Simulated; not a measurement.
# SrCrO3 (Pm-3m): how robust is the cRPA U?

Aim: hold the target of a cRPA run on SrCrO3 (Pm-3m) and move one thing at a time.

Program: an electronic-structure code. Level of theory: constrained RPA on LDA, plane waves, PAW. Results are calculated unless marked as measured.

Report form: the programs' logs are mostly left out.

## 1. Set-up

It takes space group Pm-3m (No. 221, cubic). The conventional cell has a = 3.893 Å, b = 3.893 Å, c = 3.893 Å, α = 90.00°, β = 90.00°, γ = 90.00°. Nearest to Sr lie 12 O at 2.75 Å. Nearest to Cr lie 6 O at 1.95 Å. Nearest to O lie 2 Cr at 1.95 Å and 4 Sr at 2.75 Å. Farther neighbours and most contacts between anions are not listed.

The cell and positions are those that the Materials Project relaxed with its own functionals (PBE, PBE+U or r2SCAN), kept fixed. The program's search for lower electronic states was switched off, so nothing shows that the state found is the lowest. The default PAW set here is soft_2. Its files were made with PBE.

## 2. Base: Cr d, bands v1 to c4, 6×6×6 mesh, medium accuracy

Constrained RPA screens the interaction with every transition except those inside the target bands, which a later many-body model would treat itself.

input.yaml reads:

```yaml
crystal:
  lattice:
    - [-3.893204, 0.0, 0.0]
    - [0.0, 0.0, -3.893204]
    - [0.0, -3.893204, 0.0]
  atoms:
    - { symbol: Sr, position: [0.5, 0.5, 0.5] }
    - { symbol: Cr, position: [0.0, 0.0, 0.0] }
    - { symbol: O, position: [0.5, 0.0, 0.0] }
    - { symbol: O, position: [0.0, 0.5, 0.0] }
    - { symbol: O, position: [0.0, 0.0, 0.5] }
kpoints:
  mp_grid: { grid: [6, 6, 6] }
hamiltonian:
  xc: lda
scf:
  occupations: { method: gaussian, width: 0.08 }
  n_extra_bands: 19
  max_iter: 150
  lower_state_search: "off"
output:
  crpa:
    kmesh: [6, 6, 6]
    target_bands: [v1, c4]
    projections: [{ species: Cr, l: d, shell: 3 }]
  local_orbitals:
    kmesh: [6, 6, 6]
    orbitals: [{ species: Cr, l: d, shell: 3 }]
    window: { bands: [v1, c4] }
    seedname: lo
```

Command:

```console
$ dft run input.yaml --threads 4 --pin off --max-ram 14745MiB --backend cpu --events-out ev --progress --plain --runs-dir out
```

Run time: 4.7 min. Hardware: 4 threads of Arm Neoverse V1, shared host; peak memory 0.77 GiB; 18 min of CPU time.

Numbers from this step:

```yaml
u: 2.857 eV
u_prime_inter_orbital: 2.044 eV
j: 0.3870 eV
bare_v: 16.59 eV
bare_j: 0.5272 eV
stated_bound_on_u: 0.005524 eV
u_over_bare_v: 0.1722
electrons_in_the_window: 2.000
head_of_the_constrained_inverse_dielectric_matrix: 0.1550
least_eigenvalue_of_the_projection_s_overlap: 0.5288
target_functions: 5
bands_in_the_sums: 50
r_m_s_miss_of_the_model_bands: 0.007270 eV
width_of_the_target_bands: 5.657 eV
weight_of_the_projected_orbitals_in_the_window: 0.6950
```

On the Cr d shell, screening brings the on-site interaction from 16.6 eV down to U = 2.86 eV.

## 3. Changed: 4×4×4 mesh

input.yaml, as its differences from that of step 2:

```diff
@@ -22,9 +22,4 @@
   crpa:
-    kmesh: [6, 6, 6]
+    kmesh: [4, 4, 4]
     target_bands: [v1, c4]
     projections: [{ species: Cr, l: d, shell: 3 }]
-  local_orbitals:
-    kmesh: [6, 6, 6]
-    orbitals: [{ species: Cr, l: d, shell: 3 }]
-    window: { bands: [v1, c4] }
-    seedname: lo
```

The job ended after 50 s (4 threads; peak memory 0.57 GiB; 3.1 min of CPU time).

This step gave:

```yaml
u: 2.867 eV
u_prime_inter_orbital: 2.046 eV
j: 0.3912 eV
bare_v: 16.72 eV
bare_j: 0.5313 eV
stated_bound_on_u: 0.005395 eV
u_over_bare_v: 0.1715
electrons_in_the_window: 2.000
head_of_the_constrained_inverse_dielectric_matrix: 0.1409
least_eigenvalue_of_the_projection_s_overlap: 0.5288
target_functions: 5
bands_in_the_sums: 50
width_of_the_target_bands: 5.657 eV
weight_of_the_projected_orbitals_in_the_window: 0.6950
```

On the Cr d shell, screening brings the on-site interaction from 16.7 eV down to U = 2.87 eV.

## 4. Changed: 8×8×8 mesh

input.yaml, as its differences from that of step 3:

```diff
@@ -22,3 +22,3 @@
   crpa:
-    kmesh: [4, 4, 4]
+    kmesh: [8, 8, 8]
     target_bands: [v1, c4]
```

Elapsed: 22 min, on 4 threads; peak memory 1.2 GiB.

This step gave:

| Property | Result |
| --- | --- |
| U | 2.848 eV |
| U prime (inter-orbital) | 2.036 eV |
| J | 0.3864 eV |
| bare V | 16.57 eV |
| bare J | 0.5266 eV |
| stated bound on U | 0.005595 eV |
| U over bare V | 0.1718 |
| electrons in the window | 2.000 |
| head of the constrained inverse dielectric matrix | 0.1557 |
| least eigenvalue of the projection's overlap | 0.5288 |
| target functions | 5 |
| bands in the sums | 50 |
| width of the target bands | 5.657 eV |
| weight of the projected orbitals in the window | 0.6950 |

On the Cr d shell, screening brings the on-site interaction from 16.6 eV down to U = 2.85 eV.

## 5. Changed: 2×2×2 mesh

input.yaml, as its differences from that of step 4:

```diff
@@ -22,3 +22,3 @@
   crpa:
-    kmesh: [8, 8, 8]
+    kmesh: [2, 2, 2]
     target_bands: [v1, c4]
```

Wall time 8.2 s (4 threads); peak memory 0.5 GiB.

This step gave:

```yaml
u: 3.339 eV
u_prime_inter_orbital: 2.437 eV
j: 0.4331 eV
bare_v: 17.82 eV
bare_j: 0.5717 eV
stated_bound_on_u: 0.005221 eV
u_over_bare_v: 0.1874
electrons_in_the_window: 2.000
head_of_the_constrained_inverse_dielectric_matrix: 0.1173
least_eigenvalue_of_the_projection_s_overlap: 0.5288
target_functions: 5
bands_in_the_sums: 50
width_of_the_target_bands: 5.657 eV
weight_of_the_projected_orbitals_in_the_window: 0.6950
```

On the Cr d shell, screening brings the on-site interaction from 17.8 eV down to U = 3.34 eV.

## 6. Changed: accuracy low

input.yaml, as its differences from that of step 5:

```diff
@@ -22,4 +22,5 @@
   crpa:
-    kmesh: [2, 2, 2]
+    kmesh: [6, 6, 6]
     target_bands: [v1, c4]
     projections: [{ species: Cr, l: d, shell: 3 }]
+    accuracy: low
```

Elapsed: 2.2 min, on 4 threads; peak memory 0.74 GiB.

This step gave:

| Property | Result |
| --- | --- |
| U | 2.842 eV |
| U prime (inter-orbital) | 2.029 eV |
| J | 0.3866 eV |
| bare V | 16.59 eV |
| bare J | 0.5272 eV |
| stated bound on U | 0.07004 eV |
| U over bare V | 0.1713 |
| electrons in the window | 2.000 |
| head of the constrained inverse dielectric matrix | 0.1550 |
| least eigenvalue of the projection's overlap | 0.5288 |
| target functions | 5 |
| bands in the sums | 50 |
| width of the target bands | 5.657 eV |
| weight of the projected orbitals in the window | 0.6950 |

On the Cr d shell, screening brings the on-site interaction from 16.6 eV down to U = 2.84 eV.

## 7. Changed: sums over states

input.yaml, as its differences from that of step 6:

```diff
@@ -25,2 +25,4 @@
     projections: [{ species: Cr, l: d, shell: 3 }]
-    accuracy: low
+    accuracy: sum_over_states
+    n_empty_bands: 84
+    ecut_chi: 136
```

Wall time 40 s (4 threads); peak memory 1 GiB.

This variant gives U = 2.96 eV against 2.86 eV. It is a finite sum over empty states with no bound on its error and stays out of the table below.

## 8. Changed: one k-point

input.yaml, as its differences from that of step 7:

```diff
@@ -22,7 +22,4 @@
   crpa:
-    kmesh: [6, 6, 6]
+    kmesh: [1, 1, 1]
     target_bands: [v1, c4]
     projections: [{ species: Cr, l: d, shell: 3 }]
-    accuracy: sum_over_states
-    n_empty_bands: 84
-    ecut_chi: 136
```

Run time: 2.2 s. Hardware: 4 threads; peak memory 0.46 GiB; 7.1 s of CPU time.

The run ended normally, though the input holds a fault or crude settings.

The fault put into this input: one k-point. It printed U = 5.69 eV, which is no property of the model meant.

## 9. Changed: potentials

This step: constrained RPA on LDA, plane waves, norm-conserving pseudopotentials.

input.yaml, as its differences from that of step 8:

```diff
@@ -15,2 +15,3 @@
   xc: lda
+  pseudopotentials: { kind: nc }
 scf:
@@ -22,3 +23,3 @@
   crpa:
-    kmesh: [1, 1, 1]
+    kmesh: [6, 6, 6]
     target_bands: [v1, c4]
```

Elapsed: 25 min, on 4 threads; peak memory 2.1 GiB; 1.6 h of CPU time.

Numbers from this step:

- U: 2.895 eV
- U prime (inter-orbital): 2.084 eV
- J: 0.3865 eV
- bare V: 16.59 eV
- bare J: 0.5271 eV
- stated bound on U: 0.005631 eV
- U over bare V: 0.1745
- electrons in the window: 2
- head of the constrained inverse dielectric matrix: 0.1579
- least eigenvalue of the projection's overlap: 0.5331
- target functions: 5
- bands in the sums: 50
- width of the target bands: 5.661 eV
- weight of the projected orbitals in the window: 0.6980

On the Cr d shell, screening brings the on-site interaction from 16.6 eV down to U = 2.89 eV.

## 10. Changed: potentials

This step: constrained RPA on LDA, plane waves, PAW.

input.yaml, as its differences from that of step 9:

```diff
@@ -15,3 +15,3 @@
   xc: lda
-  pseudopotentials: { kind: nc }
+  pseudopotentials: { kind: paw, source: dft }
 scf:
```

Wall time 15 min (4 threads); peak memory 1.6 GiB.

This step gave:

```yaml
u: 2.856 eV
u_prime_inter_orbital: 2.047 eV
j: 0.3856 eV
bare_v: 16.59 eV
bare_j: 0.5266 eV
stated_bound_on_u: 0.008743 eV
u_over_bare_v: 0.1722
electrons_in_the_window: 2
head_of_the_constrained_inverse_dielectric_matrix: 0.1550
least_eigenvalue_of_the_projection_s_overlap: 0.5263
target_functions: 5
bands_in_the_sums: 50
width_of_the_target_bands: 5.664 eV
weight_of_the_projected_orbitals_in_the_window: 0.6936
```

On the Cr d shell, screening brings the on-site interaction from 16.6 eV down to U = 2.86 eV.

## 11. Side by side

Times are wall times on 4 threads of Arm Neoverse V1, shared host, good to a factor of about two.

| run | bare V (eV) | U (eV) | J (eV) | bound on U (eV) | width (eV) | time |
| --- | --- | --- | --- | --- | --- | --- |
| target window | 16.59 | 2.857 | 0.387 | 0.0055 | 5.66 | 4.7 min |
| 4×4×4 mesh | 16.72 | 2.867 | 0.391 | 0.0054 | 5.66 | 50 s |
| 8×8×8 mesh | 16.57 | 2.848 | 0.386 | 0.0056 | 5.66 | 22 min |
| 2×2×2 mesh | 17.82 | 3.339 | 0.433 | 0.0052 | 5.66 | 8.2 s |
| accuracy low | 16.59 | 2.842 | 0.387 | 0.0700 | 5.66 | 2.2 min |
| potentials | 16.59 | 2.895 | 0.386 | 0.0056 | 5.66 | 25 min |
| potentials | 16.59 | 2.856 | 0.386 | 0.0087 | 5.66 | 15 min |

## 12. What came out

| Property | Result |
| --- | --- |
| target window | U 2.86 eV, J 0.39 eV |
| 4×4×4 mesh | U 2.87 eV, J 0.39 eV |
| 8×8×8 mesh | U 2.85 eV, J 0.39 eV |
| 2×2×2 mesh | U 3.34 eV, J 0.43 eV |
| accuracy low | U 2.84 eV, J 0.39 eV |
| potentials | U 2.89 eV, J 0.39 eV |
| potentials | U 2.86 eV, J 0.39 eV |

In words: 4×4×4 mesh moves U by +0.01 eV (within the solver's bounds, for the mean over orbitals) at 0.18 times the time. 8×8×8 mesh moves U by −0.01 eV (within the solver's bounds, for the mean over orbitals) at 4.7 times the time. 2×2×2 mesh moves U by +0.48 eV at 0.029 times the time. Accuracy low moves U by −0.01 eV (within the solver's bounds, for the mean over orbitals) at 0.47 times the time. Potentials moves U by +0.04 eV at 5.3 times the time. Potentials moves U by −0.001 eV (within the solver's bounds, for the mean over orbitals) at 3.2 times the time. The printed bound covers the solver alone, not the mesh. The parent state is non-magnetic and the interaction static (zero frequency); U depends on the window and the orbitals, so it belongs to this model alone.

[Paths, hosts, dates, memory and timing lines, banners, echoed tables and standing remarks are left out of the program output.]

[Logs are printed without paths, hosts, clocks, repeated set-up lines and the standing remarks that a program may print on its own settings, such as how far it seeks lower states.]

[Runs of the session that timed out or met a known fault of the program may be left out.]

[Hosts, paths, dates, database ids (printed as entryN), source tags and the programs' standing remarks are cut or masked in the printed files.]
